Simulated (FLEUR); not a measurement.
Entries from a set of simulations; values are calculated unless marked as measured.

Fe3RhN: parallel and opposed starts. Symmetry: Pm-3m, No. 221, cubic system. The conventional cell has a = 3.839 Å, b = 3.839 Å, c = 3.839 Å, α = 90.00°, β = 90.00°, γ = 90.00°. Fe has 2 N at 1.92 Å nearest. Nearest to Rh lie 12 Fe at 2.71 Å. Nearest to N lie 6 Fe at 1.92 Å. Farther neighbours and most contacts between anions are not listed. The calculation used PBE; all-electron FLAPW, Dirac cores, scalar-relativistic bands (and 1 further level or step) in FLEUR MaX-R8.1, with kmax 3.96 1/bohr, gmax 13.9 1/bohr, muffin tin radii Fe: 2.26, Rh: 2.74, N: 1.28 bohr, lmax Fe: [8, 6], Rh: [10, 8], N: [6, 4], hist occupations, smearing width 0.08 eV, mixer Anderson, mixing 0.05, max iterations 90, stop 2.00e-5 me/bohr³, collinear spin, 8×8×8 k-mesh, mesh matched on, starting moments 2.8 2.8 2.8 0 0 μB in one of its runs. The lowest state found is ferromagnetic (initial ferro +++). The largest site spin moment is 2.59 μB, the next finished state is ferrimagnetic, 91.1 meV a seeded atom higher and the energy gained by spin polarisation is 368 meV a seeded atom. The orbital moment on the atom of largest spin, along its spin (spin–orbit run) is 0.0785 μB. It took 4 runs, 8.5 min in all on 4 MPI ranks of Intel Xeon 6975P-C (Granite Rapids), shared host (the runs of this entry). The lowest state found is ferromagnetic, reached from the start ferro +++, with moments up to 2.59 μB. The next finished state costs 91 meV a seeded atom. The run is spin-polarised, with a total moment of 8.61 μB a cell. Only 3 starts were tried; other patterns of signs, canted and longer-period orders were not.

[Hosts, paths, dates, database ids (printed as entryN), source tags and the programs' standing remarks are cut or masked in the printed files.]

[Where a cell is said to come from a database of computed structures, the database is the Materials Project.]
